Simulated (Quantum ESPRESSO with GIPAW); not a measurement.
# Working through the 17O shielding tensor of SrHfO3

A GIPAW calculation (PBEsol, plane-wave PAW, Quantum ESPRESSO with GIPAW in a patched development version; no macroscopic shape term) gives this shielding tensor, in ppm and Cartesian axes, for one O site of SrHfO3 (atom 7; bound to Hf2Sr4; site symmetry m2m):

```
    -52.97     -125.75        0.00
   -125.75      -52.97        0.00
      0.00        0.00     -155.86
```

The cell is the I4/mcm form of a database entry, atoms relaxed, static and at 0 K, with no spin-orbit coupling beside its heavy atoms.

**Task.** Find the isotropic shielding, the principal values, span and skew, and the reduced anisotropy and asymmetry.

1. The isotropic value is a third of the trace: (-52.97 − 52.97 − 155.86) / 3 = -87.3 ppm.

2. Line positions depend to first order on the symmetric part alone, (σ + σᵀ)/2, which here differs from the tensor by rounding at most. Less the isotropic value it is

```
     34.30     -125.75        0.00
   -125.75       34.30        0.00
      0.00        0.00      -68.59
```

3. For this traceless matrix D, let p = tr(D²)/6 = 6447 and q = det(D)/2 = 501993. With φ = arccos(q / p^(3/2)) / 3 = 4.71°, the eigenvalues are 2√p cos(φ + 120°·m): 160.0, -68.6 and -91.5. So σ11 = -178.7, σ22 = -155.9 and σ33 = 72.8 ppm.

4. Span Ω = σ33 − σ11 = 251.5 ppm. Skew κ = 3(σ_iso − σ22)/Ω = 0.82.

5. In the Haeberlen order, zz is the value farthest from σ_iso (72.8), yy the nearest (-155.9). The reduced anisotropy is σ_zz − σ_iso = 160.0 ppm and η = (σ_yy − σ_xx)/(σ_zz − σ_iso) = 0.14.

6. From the shielding alone, a static powder pattern of a rigid site is 251.5 ppm wide, with its peak 228.6 ppm from the most shielded edge; the quadrupolar coupling of this nucleus reshapes it and can swamp it.

Measured cost of this study's runs, whether or not they are used above (PBEsol, SrHfO3, 10 atoms, k-mesh 5×5×5, cutoff 55 Ry), all on 4 MPI ranks of Arm Neoverse V2, shared host:

| program | run | wall time |
| --- | --- | --- |
| Quantum ESPRESSO | SCF | 3.7 min |
| Quantum ESPRESSO's gipaw.x | NMR shieldings | 20 min |

Each time is that of one step. Some steps read the files of earlier runs, which need not all be listed here.

[Banner, clock, file and message-heading lines were taken out of the pw.x and gipaw.x logs.]

[Logs are printed without paths, hosts, clocks, repeated set-up lines and the standing remarks that a program may print on its own settings, such as how far it seeks lower states.]

[Hosts, paths, dates, database ids (printed as entryN), source tags and the programs' standing remarks are cut or masked in the printed files.]

[This study's Quantum ESPRESSO runs used a patched development version (8.0dev).]
